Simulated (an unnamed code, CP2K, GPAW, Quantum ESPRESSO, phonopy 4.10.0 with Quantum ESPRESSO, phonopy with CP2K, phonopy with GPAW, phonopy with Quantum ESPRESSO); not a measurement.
**C (Diamond): phonons from several programs**

Wanted: supercells of C (Diamond) of one size, with several sources of forces.

Main program and level: unnamed code; DFT LDA, scalar-relativistic, plane waves, PAW (first level).

**What experiment says.**

“Superconductivity in diamond” (2004, arxiv:cond-mat/0404156) quotes from earlier work for C, cubic diamond (undoped diamond, literature reference value): lattice constant a (cubic lattice parameter, undoped diamond) 3.5664 Å [Literature comparison value quoted in a figure caption; measurement temperature and …].

For C, diamond cubic (HPHT type Ib (001) substrate, 300 K), “Surface Morphology and Microstructure Evolution of Single Crystal Diamond during Different Homoepitaxial Growth Stages” (2021, pmc:8537231) gives, by confocal Raman, 532 nm excitation: Raman mode (first-order diamond Raman peak, HPHT substrate (point V)) 1331.19 cm⁻¹ [nitrogen-containing type Ib HPHT substrate, measured on the cross-section; broader line …].

Report form: the programs' logs are mostly left out.

### Step 1. Starting point

Symmetry: Fd-3m, No. 227, cubic system. Conventional cell: a = 3.567 Å, b = 3.567 Å, c = 3.567 Å, α = 90.00°, β = 90.00°, γ = 90.00°. Nearest to C lie 4 C at 1.54 Å.

### Step 2. A probe with smearing

A cheap run with smearing and empty bands tells whether the crystal has a gap, which sets the smearing width and the k meshes later on.

File input.yaml:

```yaml
crystal:
  lattice:
    - [-1.78337, 0.0, 1.78337]
    - [0.0, 1.78337, 1.78337]
    - [-1.78337, 1.78337, 0.0]
  atoms:
    - { symbol: C, position: [0.5, 0.5, 0.5] }
    - { symbol: C, position: [0.25, 0.25, 0.25] }
kpoints:
  mp_grid: { grid: [8, 8, 8] }
hamiltonian:
  xc: lda
scf:
  occupations: { method: gaussian, width: 0.1 }
output:
  forces: true
  stress: true
  eigenvalues: true
```

On the command line:

```console
$ dft run input.yaml --threads 4 --pin off --max-ram 9216MiB --backend cpu --events-out ev --progress --plain --runs-dir out
```

The job ended after 1.4 s (4 threads of Intel Xeon Platinum 8375C at 2.90GHz (Ice Lake), shared host; peak memory 0.27 GiB; 1.6 s of CPU time).

Worked out from the results:

* pressure: -13.08 GPa
* gap on the k-mesh: 4.104 eV
* volume per atom: 5.672 Å³

A gap of 4.1 eV opens on this mesh, so the crystal is taken as an insulator; the start stands at -13 GPa.

### Step 3. Rough relaxation

The start is far from rest, so a first relaxation with loose thresholds takes it most of the way.

Changes to input.yaml since step 2:

```diff
@@ -9,3 +9,3 @@
 kpoints:
-  mp_grid: { grid: [8, 8, 8] }
+  mp_grid: { grid: [10, 10, 10] }
 hamiltonian:
@@ -18 +18,6 @@
   eigenvalues: true
+relax:
+  adjacent_minimum: "off"
+  f_tol: 0.05
+  max_steps: 80
+  cell: { stress_tol: 0.5 }
```

Elapsed: 0.65 s, on 4 threads; peak memory 0.31 GiB; 1.7 s of CPU time.

The steps of the relaxation:

| step | energy less that of the first step (eV) | largest force component (eV/Å) | pressure (GPa) | volume (Å³) |
| --- | --- | --- | --- | --- |
| 1 | 0.0000 | 0.0000 | -13.11 | 11.34 |
| 2 | -0.0133 | 0.0000 | -5.08 | 11.14 |
| 3 | -0.0162 | 0.0000 | 0.19 | 11.02 |
| 4* | -0.0141 | 0.0000 | -0.13 | 11.02 |

Relaxation steps marked * repeat the geometry before them on a plane-wave basis chosen anew for their cell, so energy and pressure can jump there.

Forces are held to the 48 operations that the run works with; a distortion that breaks them can't arise in this run.

| conventional cell, symmetrised | before | after | change |
| --- | --- | --- | --- |
| a (Å) | 3.567 | 3.532 | -1.0 % |
| b (Å) | 3.567 | 3.532 | -1.0 % |
| c (Å) | 3.567 | 3.532 | -1.0 % |
| volume (Å³/atom) | 5.67 | 5.51 | -2.9 % |

Final coordinates:

```xyz
2
Lattice="-1.7660 0.0000 1.7660 0.0000 1.7660 1.7660 -1.7660 1.7660 0.0000" Properties=species:S:1:pos:R:3 pbc="T T T"
C    -1.7660    1.7660    1.7660
C    -0.8830    0.8830    0.8830
```

Worked out from the results:

```
pressure          : -0.1325 GPa
gap on the k-mesh : 4.206 eV
volume per atom   : 5.508 Å³
```

### Step 4. Relaxation

Harmonic phonons need atoms free of forces, and the cell at zero pressure is wanted, so the reference level first brings cell and atoms to rest.

File input.yaml:

```yaml
crystal:
  lattice:
    - [-1.766049583, 0.0, 1.766049583]
    - [0.0, 1.766049583, 1.766049583]
    - [-1.766049583, 1.766049583, 0.0]
  atoms:
    - { symbol: C, position: [0.5, 0.5, 0.5] }
    - { symbol: C, position: [0.25, 0.25, 0.25] }
kpoints:
  mp_grid: { grid: [10, 10, 10] }
hamiltonian:
  xc: lda
scf:
  occupations: { method: gaussian, width: 0.02 }
output:
  forces: true
  stress: true
  eigenvalues: true
  write_density: true
  write_potential: true
  elf: true
  volumetric_format: npy
relax:
  adjacent_minimum: "off"
  f_tol: 0.005
  max_steps: 80
  cell: { stress_tol: 0.05 }
```

It took 0.69 s on 4 threads; peak memory 0.32 GiB.

Little changed from the start: no atom moved by 0.005 Å and no cell edge by 0.1 %.

Worked out from the results:

```yaml
pressure: -0.01104 GPa
gap_on_the_k_mesh: 4.207 eV
volume_per_atom: 5.507 Å³
```

### Step 5. Tight relaxation

Linear response wants forces and stress near zero, so the relaxation is tightened. Mesh or smearing change with it, which can move the cell a little.

input.yaml, the sections that differ from step 4:

```yaml
crystal:
  lattice:
    - [-1.7658870383, 0.0, 1.7658870383]
    - [0.0, 1.7658870383, 1.7658870383]
    - [-1.7658870383, 1.7658870383, 0.0]
  atoms:
    - { symbol: C, position: [0.5, 0.5, 0.5] }
    - { symbol: C, position: [0.25, 0.25, 0.25] }
kpoints:
  mp_grid: { grid: [12, 12, 12] }
scf:
  occupations: { method: fixed }
relax:
  adjacent_minimum: "off"
  f_tol: 0.001
  max_steps: 60
  cell: { stress_tol: 0.01 }
# hamiltonian, output: as in step 4
```

It took 0.57 s on 4 threads; peak memory 0.33 GiB.

Little changed from the start: no atom moved by 0.005 Å and no cell edge by 0.1 %.

Numbers from this step:

* pressure: -0.008159 GPa
* gap on the k-mesh: 4.197 eV

The pressure is down to 0.008 GPa, small enough for phonons.

### Step 6. Reference phonons by linear response

Linear response needs no supercell and no finite shift, so it serves as the reference.

File input.yaml:

```yaml
crystal:
  lattice:
    - [-1.7658712177, 0.0, 1.7658712177]
    - [0.0, 1.7658712177, 1.7658712177]
    - [-1.7658712177, 1.7658712177, 0.0]
  atoms:
    - { symbol: C, position: [0.5, 0.5, 0.5] }
    - { symbol: C, position: [0.25, 0.25, 0.25] }
kpoints:
  mp_grid: { grid: [12, 12, 12] }
hamiltonian:
  xc: lda
scf:
  occupations: { method: fixed }
output:
  eigenvalues: true
phonons:
  method: dfpt
  qmesh: [2, 2, 2]
  temperatures: { t_max: 1000, t_step: 50 }
  qpath:
    path:
      - [[0.0, 0.0, 0.0], [0.0, 0.5, 0.5], [0.0, 0.625, 0.375]]
      - [[-0.375, 0.375, 0.0], [0.0, 0.0, 0.0], [0.0, 0.5, 0.0], [-0.25, 0.5, 0.25], [0.0, 0.5, 0.5]]
    npoints: 12
  dielectric: false
```

Elapsed: 2.5 s, on 4 threads; peak memory 0.46 GiB; 8 s of CPU time.

Numbers from this step:

- sum-rule residual before enforcement: 1.15e-5 eV/Å²
- lowest frequency on the path: 0 cm⁻¹
- share of modes beyond 3i cm⁻¹ on the dense interpolated mesh: 0
- highest optical zone-centre mode (no LO-TO term): 1323 cm⁻¹
- lowest optical zone-centre mode: 1323 cm⁻¹
- lowest mode on the q mesh (acoustic ones at the zone centre apart): 550.5 cm⁻¹

Frequencies (cm⁻¹) at each irreducible wavevector; negative means imaginary. Frequencies by wavevector:

| q (fractions) | star | mode 1 | mode 2 | mode 3 | mode 4 | mode 5 | mode 6 |
| --- | --- | --- | --- | --- | --- | --- | --- |
| 0 0 0 | 1 | 0 | 0 | 0 | 1323 | 1323 | 1323 |
| 0 0 -0.5 | 4 | 550.5 | 550.5 | 1076 | 1231 | 1231 | 1265 |
| 0 -0.5 -0.5 | 3 | 788.4 | 788.4 | 1097 | 1097 | 1219 | 1219 |

No LO-TO term; unit eigenvectors of the mass-weighted matrix. Modes at Γ:

| mode | frequency (cm⁻¹) | symmetry |
| --- | --- | --- |
| 1 | 0.0 | T1u |
| 2 | 0.0 | T1u |
| 3 | 0.0 | T1u |
| 4 | 1323.4 | T2g |
| 5 | 1323.4 | T2g |
| 6 | 1323.4 | T2g |

Displacements in mode 5 (1323.4 cm⁻¹), the largest set to 1:
```
C1   0.00  0.21  1.00
C2   0.00 -0.21 -1.00
```

The lowest mode on the 2×2×2 mesh, acoustic ones at Γ apart, lies at 551 cm⁻¹.

### Step 7. The level's own cell, Quantum ESPRESSO LDA

A level has its own equilibrium cell, which is sought here; levels that aren't relaxed below take the first one's cell. Plane waves with JTH PAW potentials: the basis doesn't move with the atoms and converges with the cutoff.

This step: DFT LDA, scalar-relativistic, plane waves, JTH PAW pseudopotentials (Quantum ESPRESSO 7.5).

File relax.py:

```python
import os
import numpy as np
from ase.io import read, write
from ase.calculators.espresso import Espresso, EspressoProfile
from ase.constraints import FixSymmetry
from ase.optimize import BFGS
from ase.filters import FrechetCellFilter

def calculator(label):
    return Espresso(profile=EspressoProfile(command='mpirun -n 4 pw.x -nk 4', pseudo_dir=os.path.abspath('pseudo')), directory=label,
                    pseudopotentials={'C': 'C.upf'}, kpts=(12, 12, 12),
                    input_data=dict(ecutwfc=68.0, ecutrho=340.0, occupations='smearing', smearing='gaussian', degauss=0.002, conv_thr=1e-10,
                                    mixing_beta=0.7, electron_maxstep=200, tprnfor=True, tstress=True))

atoms = read('POSCAR')
atoms.set_constraint(FixSymmetry(atoms, symprec=1e-3))
atoms.calc = calculator('relax')
opt = BFGS(FrechetCellFilter(atoms), trajectory='relax.traj')
if not opt.run(fmax=0.002, steps=80):
    raise RuntimeError('relaxation not converged')
print('cell', atoms.cell.cellpar().round(4), 'volume per atom', round(atoms.get_volume() / len(atoms), 4))
```

File POSCAR:

```
C 
 1.0000000000000000
    -1.7658712177463827   -0.0000000000000000    1.7658712177463827
    -0.0000000000000000    1.7658712177463827    1.7658712177463827
    -1.7658712177463827    1.7658712177463827   -0.0000000000000000
 C  
   2
Direct
  0.4999999999999999  0.4999999999999999  0.4999999999999999
  0.2500000000000000  0.2500000000000000  0.2499999999999999
```

On the command line:

```console
$ python relax.py
```

Little changed from the start: no atom moved by 0.005 Å and no cell edge by 0.1 %.

Worked out from the results:

| Item | Value |
| --- | --- |
| volume per atom | 5.495 Å³ |

Its volume is 0.2 % below that of the first level. The cutoff is raised for this step, since the stress converges more slowly than the forces and a low one would shrink the cell.

### Step 8. Displaced cells, Quantum ESPRESSO LDA (own cell)

Moving one atom of a 2×2×2 supercell by 0.03 Å and reading all forces gives a row of force constants; symmetry keeps the number of cells small.

File forces.py:

```python
import os
import numpy as np
from ase.io import read, write
from ase.calculators.espresso import Espresso, EspressoProfile
from glob import glob

def calculator(label):
    return Espresso(profile=EspressoProfile(command='mpirun -n 4 pw.x -nk 4', pseudo_dir=os.path.abspath('pseudo')), directory=label,
                    pseudopotentials={'C': 'C.upf'}, kpts=(6, 6, 6),
                    input_data=dict(ecutwfc=50.0, ecutrho=250.0, occupations='smearing', smearing='gaussian', degauss=0.002, conv_thr=1e-10,
                                    mixing_beta=0.7, electron_maxstep=200, tprnfor=True, tstress=False))

forces = []
for name in sorted(glob('POSCAR-*')):
    atoms = read(name, format='vasp')
    atoms.calc = calculator(name.replace('POSCAR', 'disp'))
    forces.append(atoms.get_forces())
    print(name, 'energy', round(atoms.get_potential_energy(), 6), 'eV  largest force', round(float(abs(forces[-1]).max()), 5), 'eV/A', flush=True)
np.save('forces.npy', np.array(forces))
```

File POSCAR:

```
C 
 1.0000000000000000
    -1.7646785999999992    0.0000000000000000    1.7646785999999994
     0.0000000000000000    1.7646785999999992    1.7646785999999994
    -1.7646785999999992    1.7646785999999994    0.0000000000000000
 C  
   2
Direct
  0.4999999999999999  0.5000000000000001  0.5000000000000000
  0.2499999999999999  0.2500000000000001  0.2500000000000000
```

File displace.py:

```python
import phonopy
from phonopy.interface.calculator import read_crystal_structure, write_supercells_with_displacements

cell, info = read_crystal_structure('POSCAR', interface_mode='vasp')
ph = phonopy.Phonopy(cell, supercell_matrix=[2, 2, 2], primitive_matrix='P')
ph.generate_displacements(distance=0.03)
write_supercells_with_displacements('vasp', ph.supercell, ph.supercells_with_displacements)
ph.save('phonopy_disp.yaml')
print(len(ph.supercells_with_displacements), 'displaced supercells of', len(ph.supercell), 'atoms')
```

On the command line:

```console
$ python displace.py
$ python forces.py
```

The largest force component is 0.99 eV/Å. The forces are taken at 50 Ry, well under the cutoff of the relaxation, so they carry a larger basis error.

### Step 9. From forces to phonons, Quantum ESPRESSO LDA (own cell)

Forces over shifts give the constants, symmetry fills in the rest, and the drift of the forces is removed so that the acoustic modes vanish at Γ. Only wavevectors that fit the supercell are exact.

File phonons.py:

```python
import numpy as np
import phonopy

ph = phonopy.load('phonopy_disp.yaml', produce_fc=False, is_nac=False)
f = np.load('forces.npy')
ph.forces = f - f.mean(axis=1, keepdims=True)
ph.produce_force_constants()
ph.symmetrize_force_constants()
ph.run_mesh([2, 2, 2], is_gamma_center=True)
for q, w, x in zip(ph.mesh.qpoints, ph.mesh.weights, ph.mesh.frequencies):
    print('q', np.round(q, 4), 'weight', w, 'THz', np.round(x, 3))
ph.run_mesh([15, 15, 15], is_gamma_center=True)
ph.run_thermal_properties(temperatures=[100, 300], cutoff_frequency=0.05)
for t, F, S, C in zip(*ph.thermal_properties.thermal_properties):
    print(f'T {t:.0f} K  F {F:.3f} kJ/mol  S {S:.3f} J/K/mol  Cv {C:.3f} J/K/mol')
```

On the command line:

```console
$ python phonons.py
```

Numbers from this step:

```
highest optical zone-centre mode (no LO-TO term)                   : 1325 cm⁻¹
lowest optical zone-centre mode                                    : 1325 cm⁻¹
lowest mode on the q mesh (acoustic ones at the zone centre apart) : 550.8 cm⁻¹
```

No LO-TO term; unit eigenvectors of the mass-weighted matrix. Modes at Γ:

| mode | frequency (cm⁻¹) | symmetry |
| --- | --- | --- |
| 1 | 0.0 | T1u |
| 2 | 0.0 | T1u |
| 3 | 0.0 | T1u |
| 4 | 1325.5 | T2g |
| 5 | 1325.5 | T2g |
| 6 | 1325.5 | T2g |

Frequencies (cm⁻¹) at each irreducible wavevector; negative means imaginary. Frequencies by wavevector:

| q (fractions) | star | mode 1 | mode 2 | mode 3 | mode 4 | mode 5 | mode 6 |
| --- | --- | --- | --- | --- | --- | --- | --- |
| 0 0 0 | 1 | 0 | 0 | 0 | 1325 | 1325 | 1325 |
| -0.5 0 0 | 4 | 550.8 | 550.8 | 1080 | 1234 | 1234 | 1266 |
| -0.5 -0.5 0 | 3 | 788.7 | 788.7 | 1101 | 1101 | 1221 | 1221 |

Phonopy, no LO-TO term. Phonon branches along the path, in cm⁻¹:

| point | branch 1 | branch 2 | branch 3 | branch 4 | branch 5 | branch 6 |
| --- | --- | --- | --- | --- | --- | --- |
| Γ | 0 | 0 | 0 | 1326 | 1326 | 1326 |
| halfway | 483 | 483 | 743 | 1255 | 1255 | 1353 |
| X | 789 | 789 | 1101 | 1101 | 1221 | 1221 |
| halfway | 773 | 843 | 1091 | 1112 | 1192 | 1227 |
| U | 726 | 952 | 1061 | 1124 | 1142 | 1239 |
| jump to K | 726 | 952 | 1061 | 1124 | 1142 | 1239 |
| halfway | 432 | 558 | 766 | 1268 | 1275 | 1318 |
| Γ | 0 | 0 | 0 | 1326 | 1326 | 1326 |
| halfway | 369 | 369 | 691 | 1286 | 1286 | 1336 |
| L | 551 | 551 | 1080 | 1234 | 1234 | 1266 |
| halfway | 647 | 777 | 1087 | 1163 | 1215 | 1234 |
| W | 866 | 866 | 1100 | 1100 | 1177 | 1177 |
| halfway | 825 | 825 | 1102 | 1102 | 1201 | 1201 |
| X | 789 | 789 | 1101 | 1101 | 1221 | 1221 |

The highest mode goes from 1351.2 cm⁻¹ in the first level to 1353.3 cm⁻¹, in a cell 0.2 % smaller, which alone would push it that way.

### Step 10. The two compared: unnamed-code LDA and Quantum ESPRESSO LDA JTH PAW 50 (own cell)

Modes are matched by rank at each shared wavevector, so modes of unlike symmetry can be paired where their order differs.

Worked out from the results:

```yaml
root_mean_square_difference: 2.37 cm⁻¹
largest_difference: 3.94 cm⁻¹
root_mean_square_difference_on_the_path: 2.2 cm⁻¹
largest_difference_on_the_path: 4 cm⁻¹
```

The 12 of 15 modes that differ most. Frequencies side by side:

| q (reciprocal lattice) | mode | unnamed-code LDA (cm⁻¹) | Quantum ESPRESSO LDA JTH PAW 50 (own cell) (cm⁻¹) |
| --- | --- | --- | --- |
| 0 0 0 | 4 | 1323 | 1325 |
| 0 0 0 | 5 | 1323 | 1325 |
| 0 0 0 | 6 | 1323 | 1325 |
| 0 0 -0.5 | 3 | 1076 | 1080 |
| 0 0 -0.5 | 4 | 1231 | 1234 |
| 0 0 -0.5 | 5 | 1231 | 1234 |
| 0 0 -0.5 | 6 | 1265 | 1266 |
| 0 -0.5 -0.5 | 1 | 788.4 | 788.7 |
| 0 -0.5 -0.5 | 3 | 1097 | 1101 |
| 0 -0.5 -0.5 | 4 | 1097 | 1101 |
| 0 -0.5 -0.5 | 5 | 1219 | 1221 |
| 0 -0.5 -0.5 | 6 | 1219 | 1221 |

Lines: unnamed-code LDA. The phonon branches at the labelled points (cm⁻¹):

| point | branch 1 | branch 2 | branch 3 | branch 4 | branch 5 | branch 6 |
| --- | --- | --- | --- | --- | --- | --- |
| Γ | 0 | 0 | 0 | 1323 | 1323 | 1323 |
| halfway | 482 | 482 | 741 | 1252 | 1252 | 1351 |
| X | 788 | 788 | 1097 | 1097 | 1220 | 1220 |
| halfway | 773 | 843 | 1087 | 1108 | 1190 | 1225 |
| U | 726 | 952 | 1058 | 1121 | 1138 | 1236 |
| K | 726 | 952 | 1058 | 1121 | 1138 | 1236 |
| halfway | 432 | 557 | 764 | 1266 | 1272 | 1316 |
| Γ | 0 | 0 | 0 | 1323 | 1323 | 1323 |
| halfway | 369 | 369 | 690 | 1284 | 1284 | 1334 |
| L | 551 | 551 | 1076 | 1231 | 1231 | 1266 |
| halfway | 646 | 776 | 1083 | 1161 | 1213 | 1232 |
| W | 865 | 865 | 1098 | 1098 | 1174 | 1174 |
| halfway | 825 | 825 | 1098 | 1098 | 1198 | 1198 |
| X | 788 | 788 | 1097 | 1097 | 1220 | 1220 |

The same for Quantum ESPRESSO LDA JTH PAW 50 (own cell):

| point | branch 1 | branch 2 | branch 3 | branch 4 | branch 5 | branch 6 |
| --- | --- | --- | --- | --- | --- | --- |
| Γ | 0 | 0 | 0 | 1326 | 1326 | 1326 |
| X | 789 | 789 | 1101 | 1101 | 1221 | 1221 |
| U | 726 | 952 | 1061 | 1124 | 1142 | 1239 |
| K | 726 | 952 | 1061 | 1124 | 1142 | 1239 |
| Γ | 0 | 0 | 0 | 1326 | 1326 | 1326 |
| L | 551 | 551 | 1080 | 1234 | 1234 | 1266 |
| W | 866 | 866 | 1100 | 1100 | 1177 | 1177 |
| X | 789 | 789 | 1101 | 1101 | 1221 | 1221 |

Differences on the mesh leave out the acoustic modes at Γ and count each listed wavevector once.

The largest difference on the solved modes is 3.9 cm⁻¹, 0.29 % of the first level's highest frequency, between 1097 and 1101 cm⁻¹ as paired by rank.

### Step 11. Relaxing the cell, GPAW LDA

A level has its own equilibrium cell, which is sought here; levels that aren't relaxed below take the first one's cell. Plane waves don't move with the atoms and converge with the cutoff; the PAW setups add fixed atomic parts.

This step: DFT LDA, scalar-relativistic, plane waves, GPAW PAW setups (GPAW 26.7.0).

File relax.py:

```python
import os
import numpy as np
from ase.io import read, write
from gpaw import GPAW, PW, FermiDirac
from ase.constraints import FixSymmetry
from ase.optimize import BFGS
from ase.filters import FrechetCellFilter

def calculator(label):
    return GPAW(mode=PW(850), xc='LDA', kpts={'size': (12, 12, 12), 'gamma': True}, occupations=FermiDirac(0.01),
                convergence={'forces': 1e-4, 'density': 1e-7}, maxiter=200, txt=label + '.txt')

atoms = read('POSCAR')
atoms.set_constraint(FixSymmetry(atoms, symprec=1e-3))
atoms.calc = calculator('relax')
opt = BFGS(FrechetCellFilter(atoms), trajectory='relax.traj')
if not opt.run(fmax=0.002, steps=80):
    raise RuntimeError('relaxation not converged')
print('cell', atoms.cell.cellpar().round(4), 'volume per atom', round(atoms.get_volume() / len(atoms), 4))
```

File POSCAR:

```
C 
 1.0000000000000000
    -1.7658712177463827   -0.0000000000000000    1.7658712177463827
    -0.0000000000000000    1.7658712177463827    1.7658712177463827
    -1.7658712177463827    1.7658712177463827   -0.0000000000000000
 C  
   2
Direct
  0.4999999999999999  0.4999999999999999  0.4999999999999999
  0.2500000000000000  0.2500000000000000  0.2499999999999999
```

On the command line:

```console
$ mpirun -n 4 gpaw python relax.py
```

Little changed from the start: no atom moved by 0.005 Å and no cell edge by 0.1 %.

Worked out from the results:

```
volume per atom : 5.502 Å³
```

Its volume is 0.1 % below that of the first level. The cutoff is raised for this step, since the stress converges more slowly than the forces and a low one would shrink the cell.

(Continued in part 2 of 2.)

[Host names and launcher messages were left out of these logs when they were recorded.]

[Logs are printed without paths, hosts, clocks, repeated set-up lines and the standing remarks that a program may print on its own settings, such as how far it seeks lower states.]

[Hosts, paths, dates, database ids (printed as entryN), source tags and the programs' standing remarks are cut or masked in the printed files.]
